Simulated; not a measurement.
## SiC (P6_3mc): F_C, q = −1

Wanted: the geometry of F_C at charge −1 in SiC (P6_3mc), and the states that it brings. We take a cell of 108 host atoms with 1 C taken out and 1 F put in.

Calculated with an electronic-structure code; plane-wave PAW DFT, r2SCAN; relaxation and single points of a defect supercell at fixed charge in a uniform background.

## Step 1: Starting point

The cell holds 108 atoms: 54 Si, 53 C and 1 F. Cell: a = 9.236 Å, b = 9.236 Å, c = 15.108 Å, α = 90.0°, β = 90.0°, γ = 120.0°. It derives from SiC (space group P6_3mc). Nearest the centre at fractional (0.556, 0.444, 0.542): F59 at 0.00 Å, Si89 at 1.89 Å, Si53 at 1.89 Å, Si101 at 1.89 Å, Si51 at 1.89 Å, C23 at 3.08 Å, C47 at 3.08 Å, C11 at 3.08 Å. The cell carries charge −1.

The host's dielectric constants go in as inputs: (7.09, 7.09, 7.35) for the electrons alone, (10.43, 10.43, 10.95) with the ions, computed on the host (DFPT, PBEsol, on the r2SCAN cell), and a cell off the functional's own equilibrium shifts the ionic part.

The cell's shortest repeat is 9.2 Å.

Spin is on, and the cell's moment is fixed at 2 μB.

## Step 2: Relaxation, r2SCAN

Random displacements of about 0.05 Å break the site symmetry at the start, so that the relaxation can reach a distorted minimum if there is one. Forces are taken at one point at (¼, ¼, ¼). The cell holds 1 electron more than the neutral one, with a uniform background that keeps it neutral on the whole. The moment is locked at 2 μB to get this spin state; other moments, where tried, are runs of their own.

Input file qm1_M2.relax/input.yaml:

```yaml
crystal:
  lattice:
    - [9.23599493, 0.0, 0.0]
    - [-4.61799746, 7.99860624, 0.0]
    - [0.0, 0.0, 15.1078644]
  atoms:
    - { symbol: Si, position: [0.11111111, 0.22222222, 0.8329854] }
    - { symbol: Si, position: [0.22222222, 0.11111111, 0.3329854] }
    - { symbol: Si, position: [0.22222222, 0.11111111, 0.66650102] }
[... 1 atom line left out ...]
    - { symbol: Si, position: [0.0, 0.0, 0.49972248] }
[... 3 atom lines left out ...]
    - { symbol: C, position: [0.11111111, 0.22222222, 0.70799668] }
[... 1 atom line left out ...]
    - { symbol: C, position: [0.22222222, 0.11111111, 0.54152848] }
[... 2 atom lines left out ...]
    - { symbol: Si, position: [0.22222222, 0.44444444, 0.3329854] }
    - { symbol: Si, position: [0.22222222, 0.44444444, 0.66650102] }
[... 1 atom line left out ...]
    - { symbol: Si, position: [0.0, 0.33333333, 0.49972248] }
[... 5 atom lines left out ...]
    - { symbol: C, position: [0.22222222, 0.44444444, 0.54152848] }
[... 5 atom lines left out ...]
    - { symbol: Si, position: [0.0, 0.66666667, 0.49972248] }
[... 2 atom lines left out ...]
    - { symbol: C, position: [0.0, 0.66666667, 0.37436694] }
[... 4 atom lines left out ...]
    - { symbol: Si, position: [0.44444444, 0.22222222, 0.8329854] }
    - { symbol: Si, position: [0.55555556, 0.11111111, 0.3329854] }
    - { symbol: Si, position: [0.55555556, 0.11111111, 0.66650102] }
[... 1 atom line left out ...]
    - { symbol: Si, position: [0.33333333, 0.0, 0.49972248] }
[... 2 atom lines left out ...]
    - { symbol: C, position: [0.33333333, 0.0, 0.37436694] }
    - { symbol: C, position: [0.44444444, 0.22222222, 0.70799668] }
[... 1 atom line left out ...]
    - { symbol: C, position: [0.55555556, 0.11111111, 0.54152848] }
[... 1 atom line left out ...]
    - { symbol: Si, position: [0.44444444, 0.55555556, 0.8329854] }
    - { symbol: Si, position: [0.55555556, 0.44444444, 0.3329854] }
    - { symbol: Si, position: [0.55555556, 0.44444444, 0.66650102] }
[... 1 atom line left out ...]
    - { symbol: Si, position: [0.33333333, 0.33333333, 0.49972248] }
[... 2 atom lines left out ...]
    - { symbol: C, position: [0.33333333, 0.33333333, 0.37436694] }
    - { symbol: C, position: [0.44444444, 0.55555556, 0.70799668] }
[... 1 atom line left out ...]
    - { symbol: F, position: [0.55555556, 0.44444444, 0.54152848] }
[... 2 atom lines left out ...]
    - { symbol: Si, position: [0.55555556, 0.77777778, 0.3329854] }
    - { symbol: Si, position: [0.55555556, 0.77777778, 0.66650102] }
[... 1 atom line left out ...]
    - { symbol: Si, position: [0.33333333, 0.66666667, 0.49972248] }
[... 2 atom lines left out ...]
    - { symbol: C, position: [0.33333333, 0.66666667, 0.37436694] }
[... 2 atom lines left out ...]
    - { symbol: C, position: [0.55555556, 0.77777778, 0.54152848] }
[... 5 atom lines left out ...]
    - { symbol: Si, position: [0.66666667, 0.0, 0.49972248] }
[... 3 atom lines left out ...]
    - { symbol: C, position: [0.77777778, 0.22222222, 0.70799668] }
[... 3 atom lines left out ...]
    - { symbol: Si, position: [0.77777778, 0.55555556, 0.8329854] }
    - { symbol: Si, position: [0.88888889, 0.44444444, 0.3329854] }
    - { symbol: Si, position: [0.88888889, 0.44444444, 0.66650102] }
[... 1 atom line left out ...]
    - { symbol: Si, position: [0.66666667, 0.33333333, 0.49972248] }
[... 2 atom lines left out ...]
    - { symbol: C, position: [0.66666667, 0.33333333, 0.37436694] }
    - { symbol: C, position: [0.77777778, 0.55555556, 0.70799668] }
[... 1 atom line left out ...]
    - { symbol: C, position: [0.88888889, 0.44444444, 0.54152848] }
[... 2 atom lines left out ...]
    - { symbol: Si, position: [0.88888889, 0.77777778, 0.3329854] }
    - { symbol: Si, position: [0.88888889, 0.77777778, 0.66650102] }
[... 1 atom line left out ...]
    - { symbol: Si, position: [0.66666667, 0.66666667, 0.49972248] }
[... 2 atom lines left out ...]
    - { symbol: C, position: [0.66666667, 0.66666667, 0.37436694] }
    - { symbol: C, position: [0.77777778, 0.88888889, 0.70799668] }
[... 1 atom line left out ...]
    - { symbol: C, position: [0.88888889, 0.77777778, 0.54152848] }
    - { symbol: C, position: [0.77777778, 0.88888889, 0.04152848] }
  host:
    repeats: [3, 3, 1]
    atoms:
      - { symbol: Si, position: [0.33333333, 0.66666667, 0.8329854] }
      - { symbol: Si, position: [0.66666667, 0.33333333, 0.3329854] }
      # ... 10 more atoms of the perfect host
total_charge: -1
basis:
  ecutwfc: 500
  xc_grid: 2
hamiltonian:
  xc: r2scan
  pseudopotentials: { kind: paw, paw: { folder: soft_1 } }
kpoints:
  mp_grid: { grid: [1, 1, 1], shift: [0.25, 0.25, 0.25] }
magnetization:
  spin_polarized: true
  initial_magnetization: 2
  spin_locking: { lock_magnetization: hard }
scf:
  occupations: { method: fixed }
  max_iter: 100
output:
  forces: true
  charged_corrections:
    epsilon: [7.09, 7.09, 7.35]
    static_epsilon: [10.43, 10.43, 10.95]
    defect_position: [0.555556, 0.444444, 0.541528]
relax:
  f_tol: 0.02
  max_steps: 80
  random_displacement: { amplitude: 0.05, seed: 4379 }
checkpoint:
  write: "../qm1_M2.relax.run"
  compress: false
  write_wavefunctions: true
  write_every: 100000
```

Command:

```
dft run input.yaml --threads 4 --pin off --max-ram 15073MiB --backend cpu --events-out ev --progress --plain --runs-dir out
```

Numbers of over 12 decimals in the logs are rounded to 6 here.

What it wrote:

```text
[... repeated set-up lines and file paths are left out, and long positions are rounded to six places ...]
Warning: This run holds its total moment fixed (magnetization.spin_locking.lock_magnetization: hard) and mixes its density by anderson or broyden (scf.mixing.algorithm, typed or taken by auto). [...]
Engine: dft, aarch64-unknown-linux-gnu
Pseudopotentials: kind: paw
Pseudopotential: Si, paw, valence charge 4, recommended cutoff 500 eV (meta_gga), soft_1/Si.paw
Pseudopotential: C, paw, valence charge 4, recommended cutoff 500 eV (meta_gga), soft_1/C.paw
Pseudopotential: F, paw, valence charge 7, recommended cutoff 500 eV (meta_gga), soft_1/F.paw
Functional definition: r2SCAN
  parameter k0 = 0.174
  parameter k1 = 0.065
  parameter a1 = 4.9479
  exchange = r2scan_x(k0 = k0, k1 = k1, a1 = a1)
  correlation = r2scan_c
Crystal: 108 atoms, lattice volume = 1116.095 Å³
Basis set: ecut = 500 eV, 28399 PW (Γ), exchange–correlation on 144×144×240 points (8 copies of the dense FFT grid, shifted against one another)
Bands: 327, of which v1, the nominal top of the filled ones, is band 218 counted from 1 (217 counted from 0)
Symmetry: 1 space group operations
k-points: 1
Non-local potential: Si, projectors of the file, l = 0: 2, l = 1: 2, l = 2: 1
Non-local potential: C, projectors of the file, l = 0: 2, l = 1: 2, l = 2: 1
Non-local potential: F, projectors of the file, l = 0: 2, l = 1: 2, l = 2: 1
PAW form: soft (Blöchl's): semilocal exchange-correlation on the pseudo side does not see the compensation charge
PAW frozen core: Si, regenerated for the run's functional (the file was generated under x = pbe(κ = 0.804, μ = 0.219515), c = pbe(β = 0.066725))
PAW frozen core: C, regenerated for the run's functional (the file was generated under x = pbe(κ = 0.804, μ = 0.219515), c = pbe(β = 0.066725))
PAW frozen core: F, regenerated for the run's functional (the file was generated under x = pbe(κ = 0.804, μ = 0.219515), c = pbe(β = 0.066725))
PAW one-centre angular grid: Si, 302 points (default); XC on 160 Gauss nodes
PAW one-centre angular grid: C, 302 points (default); XC on 219 of its mesh's 2255 points in the sphere
PAW one-centre angular grid: F, 302 points (default); XC on 160 Gauss nodes
Initial density: superposition of atomic densities (chi_scale 0.1, normalization cell, long waves 22 % of neutral atoms scaled as one to the charged cell's electrons (reshape's long-wave potential 1.22 eV rms, cloud 1.68 Å wide))
Starting moments: Σ|m| = 2 μB on 108 of 108 sites
Initial wavefunctions: pseudopotential atomic-orbital guess
Functional: x = r2scan, c = r2scan; τ floored in thin density (d = 2e-4 eV/Å³)
SCF iter   1: F=—  HF=-48781.306263 eV  |F-HF|=—  |Δ(HF+E_count)|=         —  Δρ=8.67e-2 (↑8.47e-2 ↓8.67e-2)  dr2=5.35e2  dr2_τ=8.26e0  dr2_m=4.18e-2  M=2.000 μB ∫|m|=2.001 μB  β_m=1.20  ethr=3.10e-3  ⟨swp⟩=5.0  Hψ=2251  notcnv=0  defer=212
preconditioner: auto → Resta (q_TF=auto, 2.333 Å⁻¹)  ε∞=3.9  [insulator: Δε(μ)=0.056 eV  Ē_g=13.704 eV  n_scr=244 (ndim 8)  ℏωp=23.2 eV  f_vac=0.000  ε∞_Penn≈3.9]
spin=Collinear: Resta preconditioning applied to the charge; magnetization (m = ρ↑ − ρ↓) channel mixes plain (no charge-response kernel on spin).
SCF iter   2: F=—  HF=-48691.325169 eV  |F-HF|=—  |Δ(HF+E_count)|=    9.00e1  Δρ=4.27e-2 (↑4.25e-2 ↓4.27e-2)  dr2=1.10e2  dr2_τ=6.98e-1  dr2_m=5.13e-2  M=2.000 μB ∫|m|=2.071 μB  β_m=1.20  ethr=3.10e-3  ⟨swp⟩=6.0  Hψ=2238  notcnv=0  defer=211  κ⁻¹=1.0e0(r=1)
SCF iter   3: F=—  HF=-48671.384269 eV  |F-HF|=—  |Δ(HF+E_count)|=    1.99e1  Δρ=2.28e-2 (↑2.28e-2 ↓2.26e-2)  dr2=2.52e1  dr2_τ=1.18e-1  dr2_m=2.11e-2  M=2.000 μB ∫|m|=2.162 μB  β_m=1.20  ethr=3.10e-3  ⟨swp⟩=5.5  Hψ=1143  notcnv=0  defer=213  κ⁻¹=7.8e-2(r=2)
SCF iter   4: F=—  HF=-48669.530840 eV  |F-HF|=—  |Δ(HF+E_count)|=    1.85e0  Δρ=1.12e-2 (↑1.12e-2 ↓1.12e-2)  dr2=3.81e0  dr2_τ=2.00e-2  dr2_m=7.39e-3  M=2.000 μB ∫|m|=2.186 μB  β_m=1.20  ethr=3.10e-3  ⟨swp⟩=4.5  Hψ=1122  notcnv=0  defer=214  κ⁻¹=5.5e-3(r=3)
SCF iter   5: F=—  HF=-48669.904327 eV  |F-HF|=—  |Δ(HF+E_count)|=   3.73e-1  Δρ=6.06e-3 (↑6.06e-3 ↓6.01e-3)  dr2=1.17e0  dr2_τ=5.65e-3  dr2_m=4.39e-3  M=2.000 μB ∫|m|=2.167 μB  β_m=1.20  ethr=8.74e-4  ⟨swp⟩=3.5  Hψ=1006  notcnv=0  defer=214  κ⁻¹=1.5e-3(r=4)
SCF iter   6: F=—  HF=-48670.016211 eV  |F-HF|=—  |Δ(HF+E_count)|=   1.12e-1  Δρ=2.74e-3 (↑2.73e-3 ↓2.74e-3)  dr2=2.16e-1  dr2_τ=1.77e-3  dr2_m=2.15e-3  M=2.000 μB ∫|m|=2.191 μB  β_m=1.20  ethr=2.69e-4  ⟨swp⟩=4.0  Hψ=792  notcnv=0  defer=214  κ⁻¹=8.3e-4(r=5)
SCF iter   7: F=—  HF=-48670.070304 eV  |F-HF|=—  |Δ(HF+E_count)|=   5.41e-2  Δρ=8.15e-4 (↑8.15e-4 ↓7.78e-4)  dr2=5.68e-2  dr2_τ=1.70e-4  dr2_m=5.36e-4  M=2.000 μB ∫|m|=2.171 μB  β_m=1.20  ethr=4.96e-5  ⟨swp⟩=4.5  Hψ=893  notcnv=0  defer=214  κ⁻¹=5.4e-5(r=6)
SCF iter   8: F=—  HF=-48670.072296 eV  |F-HF|=—  |Δ(HF+E_count)|=   1.99e-3  Δρ=5.48e-4 (↑5.48e-4 ↓5.09e-4)  dr2=1.83e-2  dr2_τ=8.43e-5  dr2_m=2.70e-4  M=2.000 μB ∫|m|=2.159 μB  β_m=1.20  ethr=1.30e-5  ⟨swp⟩=6.0  Hψ=687  notcnv=0  defer=214  κ⁻¹=2.8e-5(r=7)
SCF iter   9: F=—  HF=-48670.073824 eV  |F-HF|=—  |Δ(HF+E_count)|=   1.53e-3  Δρ=2.67e-4 (↑2.67e-4 ↓2.63e-4)  dr2=3.21e-3  dr2_τ=1.51e-5  dr2_m=3.96e-5  M=2.000 μB ∫|m|=2.159 μB  β_m=1.20  ethr=4.20e-6  ⟨swp⟩=4.0  Hψ=878  notcnv=0  defer=214  κ⁻¹=3.8e-6(r=8)
SCF iter  10: F=—  HF=-48670.073954 eV  |F-HF|=—  |Δ(HF+E_count)|=   1.31e-4  Δρ=1.77e-4 (↑1.77e-4 ↓1.58e-4)  dr2=1.94e-3  dr2_τ=5.48e-6  dr2_m=2.26e-5  M=2.000 μB ∫|m|=2.160 μB  β_m=1.20  ethr=7.36e-7  ⟨swp⟩=5.0  Hψ=1163  notcnv=0  defer=214  κ⁻¹=7.3e-6(r=8)
SCF iter  11: F=—  HF=-48670.074170 eV  |F-HF|=—  |Δ(HF+E_count)|=   2.16e-4  Δρ=5.30e-5 (↑5.30e-5 ↓5.10e-5)  dr2=1.11e-4  dr2_τ=5.99e-7  dr2_m=1.50e-6  M=2.000 μB ∫|m|=2.160 μB  β_m=1.20  ethr=4.44e-7  ⟨swp⟩=3.5  Hψ=845  notcnv=0  defer=214  κ⁻¹=4.0e-6(r=8)
SCF iter  12: F=—  HF=-48670.074202 eV  |F-HF|=—  |Δ(HF+E_count)|=   3.15e-5  Δρ=2.32e-5 (↑2.32e-5 ↓2.23e-5)  dr2=2.76e-5  dr2_τ=1.16e-7  dr2_m=3.02e-7  M=2.000 μB ∫|m|=2.160 μB  β_m=1.20  ethr=2.54e-8  ⟨swp⟩=3.5  Hψ=867  notcnv=0  defer=214  κ⁻¹=7.3e-6(r=8)
SCF iter  13: F=—  HF=-48670.074207 eV  |F-HF|=—  |Δ(HF+E_count)|=   5.10e-6  Δρ=9.97e-6 (↑9.83e-6 ↓9.97e-6)  dr2=3.32e-6  dr2_τ=2.25e-8  dr2_m=5.16e-8  M=2.000 μB ∫|m|=2.159 μB  β_m=1.20  ethr=2.29e-9  ⟨swp⟩=6.0  Hψ=1741  notcnv=0  κ⁻¹=2.8e-6(r=8)
SCF iter  14: F=-48670.074208 eV  HF=-48670.074208 eV  |F-HF|=4.76e-8  |Δ(HF+E_count)|=   8.99e-7  Δρ=5.27e-6 (↑5.27e-6 ↓5.20e-6)  dr2=1.09e-6  dr2_τ=6.43e-9  dr2_m=1.02e-8  M=2.000 μB ∫|m|=2.159 μB  ethr=7.61e-10  ⟨swp⟩=5.0  Hψ=1507  notcnv=0
[...]
SCF iter   4: F=—  HF=-48676.628571 eV  |F-HF|=—  |Δ(HF+E_count)|=   4.20e-5  Δρ=3.51e-5 (↑3.51e-5 ↓3.36e-5)  dr2=4.24e-5  dr2_τ=3.88e-7  dr2_m=3.79e-7  M=2.000 μB ∫|m|=2.167 μB  β_m=1.20  ethr=5.82e-8  ⟨swp⟩=2.5  Hψ=884  notcnv=0  defer=207  κ⁻¹=5.1e-3(r=3)
SCF iter   5: F=—  HF=-48676.628056 eV  |F-HF|=—  |Δ(HF+E_count)|=   5.16e-4  Δρ=1.60e-5 (↑1.43e-5 ↓1.60e-5)  dr2=7.03e-6  dr2_τ=6.85e-8  dr2_m=2.32e-7  M=2.000 μB ∫|m|=2.167 μB  β_m=1.20  ethr=9.72e-9  ⟨swp⟩=2.5  Hψ=884  notcnv=0  defer=207  κ⁻¹=1.0e-3(r=4)
SCF iter   6: F=—  HF=-48676.628058 eV  |F-HF|=—  |Δ(HF+E_count)|=   2.39e-6  Δρ=7.15e-6 (↑7.00e-6 ↓7.15e-6)  dr2=1.40e-6  dr2_τ=1.55e-8  dr2_m=1.27e-8  M=2.000 μB ∫|m|=2.167 μB  β_m=1.20  ethr=1.61e-9  ⟨swp⟩=2.5  Hψ=884  notcnv=0  defer=207  κ⁻¹=3.2e-4(r=5)
SCF iter   7: F=—  HF=-48676.628058 eV  |F-HF|=—  |Δ(HF+E_count)|=   3.36e-7  Δρ=3.92e-6 (↑3.92e-6 ↓3.83e-6)  dr2=4.40e-7  dr2_τ=4.41e-9  dr2_m=2.46e-9  M=2.000 μB ∫|m|=2.167 μB  β_m=1.20  ethr=3.21e-10  ⟨swp⟩=2.0  Hψ=883  notcnv=0  defer=207  κ⁻¹=9.5e-5(r=6)
SCF iter   8: F=—  HF=-48676.628058 eV  |F-HF|=—  |Δ(HF+E_count)|=   1.27e-7  Δρ=1.53e-6 (↑1.46e-6 ↓1.53e-6)  dr2=5.93e-8  dr2_τ=1.00e-9  dr2_m=1.66e-9  M=2.000 μB ∫|m|=2.167 μB  β_m=1.20  ethr=2.29e-11  ⟨swp⟩=2.5  Hψ=1873  notcnv=0  κ⁻¹=2.1e-5(r=7)
SCF iter   9: F=-48676.628058 eV  HF=-48676.628058 eV  |F-HF|=3.22e-9  |Δ(HF+E_count)|=   2.68e-8  Δρ=8.12e-7 (↑8.12e-7 ↓8.08e-7)  dr2=1.61e-8  dr2_τ=2.73e-10  dr2_m=8.34e-11  M=2.000 μB ∫|m|=2.167 μB  ethr=1.36e-11  ⟨swp⟩=4.0  Hψ=1526  notcnv=0
SCF 15 converged in 9 iterations: F = -48676.628058 eV  dr2 = 1.61e-8
relax step  15: F+E_penalty+E_count = -48676.62805841 eV  Δ(F+E_penalty+E_count) = -2.338e-4 eV  max|allowed force component| = 1.125e-2 eV/Å  Δτ_max = 0.0107 Å  (9 SCF iters, accepted)
NSCF: frozen V_eff on 1 k-points
the band table was solved once a step of the walk had ended and its energy, with any forces and stress, was formed, with the checks that follow a solve (3381 applications of the Hamiltonian). They found nothing against the state; [...]
iter 1 solved again at ethr=3.70e-12 eV; its pass at ethr=3.10e-3 eV (dr2=1.61e-8 eV) is discarded
SCF iter   1: F=—  HF=-48676.628058 eV  |F-HF|=—  |Δ(HF+E_count)|=         —  Δρ=8.12e-7 (↑8.12e-7 ↓8.07e-7)  dr2=1.61e-8  dr2_τ=2.73e-10  dr2_m=8.27e-11  M=2.000 μB ∫|m|=2.167 μB  β_m=1.20  ethr=3.70e-12  ⟨swp⟩=1.0  Hψ=1822  notcnv=0
SCF iter   2: F=-48676.628058 eV  HF=-48676.628058 eV  |F-HF|=3.38e-9  |Δ(HF+E_count)|=   3.04e-9  Δρ=5.96e-7 (↑5.89e-7 ↓5.96e-7)  dr2=7.86e-9  dr2_τ=1.50e-10  dr2_m=6.72e-12  M=2.000 μB ∫|m|=2.167 μB  ethr=3.69e-12  ⟨swp⟩=2.5  Hψ=1099  notcnv=0
SCF 16 converged in 2 iterations: F = -48676.628058 eV  dr2 = 7.86e-9
NSCF: frozen V_eff on 1 k-points
the band table was solved once a step of the walk had ended and its energy, with any forces and stress, was formed, with the checks that follow a solve (2105 applications of the Hamiltonian). They found nothing against the state; [...]
SCF converged after 2 iterations
Stability not checked: this state was not tested for a lower state beside it, because the mixer in use, unlike msr1, does not test its closes by its own steps (another_mixer; see scf.mixing.algorithm and scf.lower_state_search)
Magnetization: 2.0000 μB (219.0000 up, 217.0000 down)
Absolute magnetization: 2.1717 μB (∫|ρ↑−ρ↓|, with the PAW one-centre terms)
Spin contamination: 0.0090 ħ² per cell (⟨S²⟩ above its minimum at these occupations)
Per-site moments (μB) at R_I (Å): [(0.00133364, 0.775521), (0.00276564, 0.774590), (0.00208681, 0.775626), [... 105 left out ...]
Free energy (F): -48676.628058 eV
Harris-Foulkes:  -48676.628058 eV  (|F-HF|=3.38e-9)
Internal energy: -48676.628058 eV  (E = F + TS)
E sigma→0 (E₀):  -48676.628058 eV
Fermi energy:    12.094531 (↑ 12.127863, ↓ 9.711395) eV
--- Per-component energies (eV) ---
  E_band       = 1335.873728
  E_kinetic    = 7344.887239
  E_local      = -5763.249508  (includes V_loc(G=0)·N_el)
  E_nonlocal   = 2448.321577
  E_hartree    = 2002.799937
  E_xc         = -5518.664474
  E_vxc        = -6426.503999  (∫ρ·V_xc dr)
  E_paw        = -33581.808016  (= ΣΔE_a)
  E_vpaw       = -575.116606  (= ΣTr[D̂ρ^β])
  E_aug_tail   = 0.001097  (compensation charges beyond the density's cutoff)
  E_vtau       = 301.934204  (kinetic-family band-sum trace: ∫τ·v_τ [+ j·A + Jᵃ·Aᵃ] dr)
  E_ewald      = -15603.444116
  E_core_change = -5.471795  (= ΣΔE_core)
  E_smearing   = -0.000000  (= −TS)
  E_closure    = -0.000000  (closes the sum)
  E_deformation_potential = -18.052468  (in the stress; not in F)
  Σ components = -48676.628058   (vs F -48676.628058, Δ=0.00e0)
--- Forces (eV/Å), atoms counted from 1 ---
  atom   1  Si    -0.00086190    -0.00135753    -0.00116017
  atom   2  Si     0.00324091     0.00047423     0.00187859
  [... 8 atoms left out ...]
  atom  11  C      0.00291764     0.00284801     0.00328672
  [... 11 atoms left out ...]
  atom  23  C      0.00106184    -0.00004746     0.00074066
  [... 23 atoms left out ...]
  atom  47  C     -0.00360057    -0.00455547     0.00207078
  [... 3 atoms left out ...]
  atom  51  Si     0.00579553    -0.00528616     0.00018304
  [... 1 atom left out ...]
  atom  53  Si    -0.00138435     0.00153126    -0.00461040
  [... 5 atoms left out ...]
  atom  59  F     -0.00461398    -0.00295124     0.00379048
  [... 11 atoms left out ...]
  atom  71  C      0.00382653    -0.00786871     0.00299893
  [... 17 atoms left out ...]
  atom  89  Si     0.00126142    -0.00208227    -0.00275341
  [... 11 atoms left out ...]
  atom 101  Si    -0.00618820     0.01071375    -0.01170932
  [... 5 atoms left out ...]
  atom 107  C      0.00307166     0.00130327     0.00325816
  [... 1 atom left out ...]
  max |Σ_I F_I| component: 4.94e-2 eV/Å
--- Charged-cell corrections in eV (Makov–Payne, q = -1.000 e, ε = [10.430, 10.430, 10.950]) ---
  F (periodic)     = -48676.628058  (uncorrected; the corrections below are reported, never added to it)
  E_corr1          = +0.166523  (monopole, q²α_M/2ε̄L, of the cell on which ε is isotropic)
  F Makov-Payne    = -48676.461536  (F + E_corr1; no measured alignment; for a localised charge, not one spread in a band: unchecked)
  no potential alignment in this run, which stands beside a crystal: run the host's input off dft write-host-input, and read the two finished runs by dft place-levels (neither reads a slab, a wire or a sheet, whose cell leaves a vacuum)
--- Band table (eV) ---
  k-point 0 ↑: bands = ["-18.4312", "-6.4549", "-6.1927", "-6.0442", [... 319 left out ...] "18.1116", "18.1405", "18.1678", "18.2093"]
  k-point 0 ↓: bands = ["-18.3652", "-6.4268", "-6.1643", "-6.0129", [... 319 left out ...] "18.1496", "18.1696", "18.1969", "18.2462"]
--- Relaxed structure (15 steps of the walk, 12 accepted, 0 SCFs on fresh bases) ---
  F+E_penalty+E_count = -48676.62805841 eV   max|allowed force component| = 1.125e-2 eV/Å
  atoms:
    - { symbol: Si, position: [0.107563, 0.218784, 0.833662] }
    - { symbol: Si, position: [0.227239, 0.116578, 0.336019] }
    [... 8 atoms left out ...]
    - { symbol: C, position: [0.219194, 0.107873, 0.543726] }
    [... 11 atoms left out ...]
    - { symbol: C, position: [0.221796, 0.448802, 0.544853] }
    [... 23 atoms left out ...]
    - { symbol: C, position: [0.556770, 0.116866, 0.541936] }
    [... 3 atoms left out ...]
    - { symbol: Si, position: [0.526835, 0.435124, 0.662989] }
    [... 1 atom left out ...]
    - { symbol: Si, position: [0.334676, 0.337047, 0.516168] }
    [... 5 atoms left out ...]
    - { symbol: F, position: [0.644529, 0.465335, 0.509444] }
    [... 11 atoms left out ...]
    - { symbol: C, position: [0.553525, 0.784959, 0.543612] }
    [... 17 atoms left out ...]
    - { symbol: Si, position: [0.694442, 0.320130, 0.490023] }
    [... 11 atoms left out ...]
    - { symbol: Si, position: [0.678673, 0.697084, 0.497559] }
    [... 5 atoms left out ...]
    - { symbol: C, position: [0.892040, 0.780850, 0.541693] }
    [... 1 atom left out ...]
```

Wall time 22 min (4 threads of Arm Neoverse V1, shared host); peak memory 5.3 GiB; 86 min of CPU time.

[end of part 1 of 2]

[Logs are printed without paths, hosts, clocks, repeated set-up lines and the standing remarks that a program may print on its own settings, such as how far it seeks lower states.]

[Hosts, paths, dates, database ids (printed as entryN), source tags and the programs' standing remarks are cut or masked in the printed files.]

[A defect's name tells the site on which it was built; relaxed atoms can leave that site.]

[For some hosts the program warned that the k-mesh of the response run may be too coarse for force constants and the static dielectric constant; such warnings are not shown here.]
